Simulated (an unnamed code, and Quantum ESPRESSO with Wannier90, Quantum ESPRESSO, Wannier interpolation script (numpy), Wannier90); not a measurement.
**ZrRh in the unnamed code and in Quantum ESPRESSO with Wannier90**

Aim: run one cell of ZrRh through two programs and see how far the Hall conductivities agree.

Method: PBE, plane waves, spinors with spin–orbit coupling; Wannier interpolation, in the unnamed code, and Quantum ESPRESSO with Wannier90.

Most raw output is cut from this account.

### 1. The structure

The structure is cubic, space group Pm-3m (No. 221). The conventional cell has a = 3.255 Å, b = 3.255 Å, c = 3.255 Å, α = 90.00°, β = 90.00°, γ = 90.00°. Zr has 8 Rh at 2.82 Å nearest. Rh has 8 Zr at 2.82 Å nearest. Farther neighbours are not listed.

Structure file:

```cif
data_structure
_symmetry_space_group_name_H-M 'P 1'
_symmetry_Int_Tables_number 1
_cell_length_a 3.2550
_cell_length_b 3.2550
_cell_length_c 3.2550
_cell_angle_alpha 90.000
_cell_angle_beta 90.000
_cell_angle_gamma 90.000
_cell_volume 34.49
loop_
_atom_site_label
_atom_site_type_symbol
_atom_site_fract_x
_atom_site_fract_y
_atom_site_fract_z
_atom_site_occupancy
Zr1 Zr 0.50000 0.50000 0.50000 1
Rh2 Rh 0.00000 0.00000 0.00000 1
```

The cell is taken from the Crystallography Open Database. 

### 2. Self-consistent run, the unnamed code

A spin Hall current needs spin–orbit coupling here, so the states are spinors from the start. The run fixes the density and the energy scale for the windows of the Wannier step. A path through the zone is solved too, as a test for the model.

The input, input.yaml:

```yaml
crystal:
  lattice:
    - [3.255, 0.0, 0.0]
    - [0.0, 3.255, 0.0]
    - [0.0, 0.0, 3.255]
  atoms:
    - { symbol: Zr, position: [0.5, 0.5, 0.5] }
    - { symbol: Rh, position: [0.0, 0.0, 0.0] }
kpoints:
  mp_grid: { grid: [7, 7, 7] }
  band_path:
    path:
      - [0.0, 0.0, 0.0]
      - [0.0, 0.5, 0.0]
      - [0.5, 0.5, 0.0]
      - [0.0, 0.0, 0.0]
      - [0.5, 0.5, 0.5]
      - [0.0, 0.5, 0.0]
    npoints: 15
scf:
  occupations: { method: fermi_dirac, width: 0.05 }
  n_extra_bands: 25
  max_iter: 120
hamiltonian:
  xc: pbe
magnetization:
  noncollinear: true
  spin_orbit: true
output:
  write_bands: true
  eigenvalues: true
checkpoint:
  write: ck
```

On the command line:

```
dft run input.yaml --threads 2 --pin off --max-ram 6144MiB --backend cpu --events-out ev --progress --plain --runs-dir out
```

Wall time 11 s (2 threads of Arm Neoverse V2, shared host); peak memory 0.45 GiB.

Numbers from this step:

- Fermi energy: 18.89 eV

The run, held to time reversal, converged; its Fermi energy lies at 18.89 eV on this program's zero.

### 3. The Wannier set

The dense sums are done on a tight-binding model made from this coarse mesh. The frozen window covers the Fermi energy, where the model has to be best; the outer window reaches high to give the trial orbitals states to project on.

Trial orbitals: Zr 5s, Zr 5p, Zr 4d, Rh 5s, Rh 5p and Rh 4d (36 spinor functions). The windows are counted from the Fermi energy of the run before: outer to 37.3 eV above it, frozen to 3.0 eV.

input.yaml, the sections that differ from step 2:

```yaml
kpoints:
  mp_grid: { grid: [7, 7, 7] }
checkpoint:
  read: ck
output:
  wannier:
    kmesh: [4, 4, 4]
    projections:
      - { species: Zr, l: s, shell: 5 }
      - { species: Zr, l: p, shell: 5 }
      - { species: Zr, l: d, shell: 4 }
      - { species: Rh, l: s, shell: 5 }
      - { species: Rh, l: p, shell: 5 }
      - { species: Rh, l: d, shell: 4 }
    seedname: w
    disentanglement: { window: [11.67, 56.16], frozen_window: [11.67, 21.89] }
# crystal, scf, hamiltonian, magnetization: as in step 2
```

It took 21 s on 2 threads; peak memory 0.68 GiB.

The run warns that some states missed the solver's threshold; the test on the path below shows whether that reached the model.

The run wrote the overlaps, projections and energies for the next step.

### 4. Berry-phase sums

Now the model is summed over the zone. Several meshes show the convergence; the finer ones use the symmetry of the state to skip equivalent points.

A script picks the subspace from the projections, lowers the spread by a short descent, and takes spin and orbital operators from the orthonormalised projections. Pairs of states closer than 0.02 eV are damped in the spin and orbital sums (the key broadening serves the optics alone). Meshes are rounded to multiples of the Wannier mesh, and the results are averaged over the point group, which imposes its zeros and equalities. The tops of the windows are set anew from the energies on the Wannier mesh. 

The input, berry.in:

```
seed = w
model = projections
fermi_energy = 18.88932
temperature = 300
threads = 2
electrons = 13
meshes = 24 24 24  52 52 52  76 76 76
reduce_mesh = true
outer_window = 11.67 55.49
frozen_window = 11.67 21.89
subspace_iterations = 15
spread_steps = 150
start = atomic
broadening = 0.05
bands_file = bands.tsv
path = 0 0 0  0 0.5 0  0.5 0.5 0  0 0 0  0.5 0.5 0.5  0 0.5 0
check_window = 1.5
```

On the command line:

```
python berry.py berry.in
```

Run time: 50 s. Hardware: 2 threads; peak memory 0.32 GiB.

The model follows the run's bands within 1.5 eV of the Fermi energy to 28 meV r.m.s. and 131 meV at worst, inside the 50 and 400 meV that were set as limits.

On the meshes from coarse to fine the spin Hall component z:xy at 300 K reads 384, 383 and 378 (hbar/e) S/cm. The last step changes it by about 1 %, so at the Fermi energy the sum has settled for this model.

T = 300 K, mesh [76, 76, 76]. The spin Hall conductivity, z:xy = x:yz = y:zx by shift of the Fermi energy, zero at the neutral filling:

shift of the Fermi energy (eV), spin Hall conductivity, z:xy = x:yz = y:zx ((hbar/e) S/cm) and a bar from the least value:
```
    -1.50        109 #######
    -1.40        110 #######
    -1.35        112 #######
    -1.25        122 #######
    -1.20        130 #######
    -1.10        157 ########
    -1.00        184 #########
    -0.95        170 ########
    -0.85        166 ########
    -0.75        210 #########
    -0.70        261 ###########
    -0.60        525 #################
    -0.55        816 ########################
    -0.45       1037 ##############################
    -0.35        532 #################
    -0.30        512 #################
    -0.20        474 ################
    -0.10        398 ##############
    -0.05        378 #############
     0.00        378 #############
     0.05        371 #############
     0.10        363 #############
     0.20        322 ############
     0.30        280 ###########
     0.35        252 ##########
     0.45        160 ########
     0.55          5 ####
     0.60        -36 ###
     0.70         26 #####
     0.75         69 ######
     0.85        149 ########
     0.95        296 ###########
     1.00        326 ############
     1.10        260 ###########
     1.20        349 #############
     1.25        219 ##########
     1.35        -52 ###
     1.40        -71 ##
     1.50       -161
```

### 5. Self-consistent run, Quantum ESPRESSO

The second program starts from the same cell.

The input, scf.in:

```
&control
  calculation = 'scf', prefix = 'w', outdir = './tmp', pseudo_dir = './pseudo'
/
&system
  ibrav = 0, nat = 2, ntyp = 2
  ecutwfc = 75
  occupations = 'smearing', smearing = 'fd', degauss = 0.003675
  nbnd = 55
  noncolin = .true., lspinorb = .true.
/
&electrons
  conv_thr = 1e-09, mixing_beta = 0.4, mixing_mode = 'plain', electron_maxstep = 100
/
CELL_PARAMETERS angstrom
 3.25500000 0.00000000 0.00000000
 0.00000000 3.25500000 0.00000000
 0.00000000 0.00000000 3.25500000
ATOMIC_SPECIES
 Zr 1.0 Zr.upf
 Rh 1.0 Rh.upf
ATOMIC_POSITIONS crystal
 Zr 0.50000000 0.50000000 0.50000000
 Rh 0.00000000 0.00000000 0.00000000
K_POINTS automatic
 7 7 7 0 0 0
```

On the command line:

```
OMP_NUM_THREADS=1 mpirun -n 2 pw.x -nk 2 -in scf.in > scf.out
```

This step gave:

| Item | Value |
| --- | --- |
| Fermi energy | 19.08 eV |

The run, held to time reversal, converged; its Fermi energy lies at 19.08 eV on this program's zero.

### 6. Non-self-consistent run

This interface needs every point of a uniform mesh, without symmetry, and many empty states for the outer window.

The input, nscf.in:

```
&control
  calculation = 'nscf', prefix = 'w', outdir = './tmp', pseudo_dir = './pseudo', verbosity = 'low'
/
&system
  ibrav = 0, nat = 2, ntyp = 2
  ecutwfc = 75
  occupations = 'smearing', smearing = 'fd', degauss = 0.003675
  nbnd = 90
  noncolin = .true., lspinorb = .true.
  nosym = .true., noinv = .true.
/
&electrons
  conv_thr = 1e-09, mixing_beta = 0.4, mixing_mode = 'plain', electron_maxstep = 100, diago_full_acc = .true.
/
CELL_PARAMETERS angstrom
 3.25500000 0.00000000 0.00000000
 0.00000000 3.25500000 0.00000000
 0.00000000 0.00000000 3.25500000
ATOMIC_SPECIES
 Zr 1.0 Zr.upf
 Rh 1.0 Rh.upf
ATOMIC_POSITIONS crystal
 Zr 0.50000000 0.50000000 0.50000000
 Rh 0.00000000 0.00000000 0.00000000
K_POINTS crystal
64
 0.0000000000 0.0000000000 0.0000000000 0.01562500
 0.0000000000 0.0000000000 0.2500000000 0.01562500
 0.0000000000 0.0000000000 0.5000000000 0.01562500
 ... (the rest of the uniform mesh)
```

On the command line:

```
OMP_NUM_THREADS=1 mpirun -n 2 pw.x -nk 2 -in nscf.in > nscf.out
```

### 7. Overlaps, projections and spin matrices

Overlaps between neighbouring points give spreads and the position operator; the spin matrices serve the spin current.

The input, pw2wan.in:

```
&inputpp
  outdir = './tmp', prefix = 'w', seedname = 'w'
  write_mmn = .true., write_amn = .true., write_spn = .true., spn_formatted = .true.
/
```

On the command line:

```
OMP_NUM_THREADS=1 mpirun -n 2 pw2wannier90.x -in pw2wan.in > pw2wannier90.out
```

### 8. Wannier90

The subspace is chosen for smoothness across the zone with the frozen states kept; with no localisation steps the functions are the projections of the trial orbitals on that subspace.

The input, w.win:

```
num_wann = 36
num_bands = 74
exclude_bands = 1-16
dis_win_max = 57.57
dis_froz_max = 22.08
dis_num_iter = 40
dis_conv_tol = 1e-7
dis_mix_ratio = 0.8
num_iter = 0
conv_tol = 1e-6
conv_window = 4
num_print_cycles = 50
guiding_centres = true
spinors = true
spn_formatted = true
write_u_matrices = true
begin projections
f=0.500000,0.500000,0.500000:s;p;d
f=0.000000,0.000000,0.000000:s;p;d
end projections
begin unit_cell_cart
ang
 3.25500000 0.00000000 0.00000000
 0.00000000 3.25500000 0.00000000
 0.00000000 0.00000000 3.25500000
end unit_cell_cart
begin atoms_frac
Zr 0.50000000 0.50000000 0.50000000
Rh 0.00000000 0.00000000 0.00000000
end atoms_frac
mp_grid = 4 4 4
begin kpoints
 0.0000000000 0.0000000000 0.0000000000
 0.0000000000 0.0000000000 0.2500000000
 0.0000000000 0.0000000000 0.5000000000
 ... (the rest of the uniform mesh)
end kpoints
```

On the command line:

```
OMP_NUM_THREADS=1 mpirun -n 2 wannier90.x w > wannier90.out
```

Wannier90's subspace iteration was stopped at its cap, which is common practice; the check of the interpolation is the first test of the model.

Read from the output:

```yaml
gauge_invariant_spread: 32.86 Å²
diagonal_spread: 2.14e-4 Å²
off_diagonal_spread: 22.80 Å²
total_spread: 55.66 Å²
```

Interpolated by postw90 (geninterp) along a path through the zone, the model misses the run's bands near the Fermi energy by 22 meV r.m.s. (97 meV at most).

### 9. Berry-phase sums

The same sums are made on Wannier90's model.

A script takes Wannier90's subspace and gauge as they are, with no iterations of its own, and reads the exact spin matrices. Pairs of states closer than 0.02 eV are damped in the spin and orbital sums (the key broadening serves the optics alone). Meshes are rounded to multiples of the Wannier mesh, and the results are averaged over the point group, which imposes its zeros and equalities. The key l_leaves_out drops the listed p shells from the orbital operator. 

The input, berry.in:

```
seed = w
model = wannier90
reduce_mesh = true
fermi_energy = 19.08474
temperature = 300
threads = 2
electrons = 13
meshes = 24 24 24  52 52 52  76 76 76
outer_window = 11.82 57.57
frozen_window = 11.82 22.08
l_leaves_out = 2 5  # p shells of the metals
broadening = 0.2
```

On the command line:

```
python berry.py berry.in
```

Elapsed: 45 s, on 2 threads; peak memory 0.34 GiB; 87 s of CPU time.

Counting electrons on the dense mesh moves the Fermi energy by +22 meV from the typed one; the mesh and smearing of the self-consistent run and the miss of the model all enter. All sums of the script use the moved value.

The model follows the run's bands within 1.5 eV of the Fermi energy to 22 meV r.m.s. and 97 meV at worst, inside the 50 and 400 meV that were set as limits.

On the meshes from coarse to fine the spin Hall component z:xy at 300 K reads 411, 401 and 399 (hbar/e) S/cm. The last step changes it by under 1 %, so at the Fermi energy the sum has settled for this model.

### 10. Side by side

Potentials: PAW in the unnamed code, norm-conserving in Quantum ESPRESSO. Cutoffs 420 and 1020.4 eV, self-consistent meshes 7×7×7 and 7×7×7, smearing 0.05 and 0.05 eV.

```csv
quantity,unnamed code,Quantum ESPRESSO
spin Hall conductivity ((hbar/e) S/cm),378,399
"miss along the path near the Fermi energy, r.m.s. (eV)",0.02756,0.0218
```

The runs together, line z:xy. Table of spin Hall conductivity, z:xy by shift of the Fermi energy, zero at the neutral filling; values in (hbar/e) S/cm:

```csv
shift of the Fermi energy (eV),unnamed code,Quantum ESPRESSO
-1.50,109,121
-1.35,112,122
-1.20,130,143
-1.05,182,197
-0.95,170,178
-0.80,180,194
-0.65,354,386
-0.50,1147,1153
-0.35,532,541
-0.20,474,497
-0.05,378,401
0.00,378,399
0.05,371,386
0.20,322,322
0.35,252,249
0.50,90.2,83.1
0.65,-11.4,-11.1
0.80,104,125
0.95,296,338
1.05,292,303
1.20,349,364
1.35,-52.1,-103
1.50,-161,-163
```

### 11. By hand

The volume an atom is 17.24 Å³, and its cube root, d = 2.58 Å, serves as a length scale. One conductance quantum over that length gives (e²/h)/d = 3.874×10⁻⁵ S / 2.58×10⁻⁸ cm = 1502 S/cm. The computed 399 (ħ/e) × S/cm is 0.27 of that. For a sample with a resistivity of 50 μΩ cm (σ = 2×10⁴ S/cm, a value assumed for the example) the spin Hall angle, θ = (2e/ħ) σ_s/σ, would be 2 × 399/20000 = 4.0 %; authors who leave out the factor 2 quote half of that.

### 12. Results

| Item | Value |
| --- | --- |
| spin Hall conductivity, the unnamed code | 378 (hbar/e) S/cm |
| spin Hall conductivity, Quantum ESPRESSO | 399 (hbar/e) S/cm |

In words: The spin Hall conductivities, 378 and 399, differ by 5.3 % of the larger. Along the transition series the intrinsic spin Hall conductivity tends to be negative up to about seven s and d electrons an atom and positive beyond, following the sign of L·S. This crystal has 6.5, near the change of sign. Over the scan the two curves (z:xy) lie furthest apart at a shift of -0.55 eV (816 against 875), which is 5.1 % of the larger curve's peak. Both models are summed by one script on like meshes, so this tests the states and the Wannier functions, not the sum. The spin operators differ too: projected for the unnamed code, exact for Quantum ESPRESSO. postw90, at 0 K, on coarse meshes and at the typed Fermi energy (-22 meV from the one used above), gives a spin Hall component z:xy of -162 on 12×12×12; sums at 0 K on such meshes scatter, so these are rough checks. Only the intrinsic part is computed; wherever there are carriers, scattering adds side-jump and skew parts of either sign.

[Logs and program files are shortened in this print: banners, set-up blocks, solver, clock and traceback lines can be left out without a mark of their own.]

[Logs are printed without paths, hosts, clocks, repeated set-up lines and the standing remarks that a program may print on its own settings, such as how far it seeks lower states.]

[Hosts, paths, dates, database ids (printed as entryN), source tags and the programs' standing remarks are cut or masked in the printed files.]

[Where a cell is said to come from a database of computed structures, the database is the Materials Project.]

[Lattice constants of own cells that a recipe calls measured were typed without a cited source.]

[This study's Quantum ESPRESSO runs used version 7.5.]
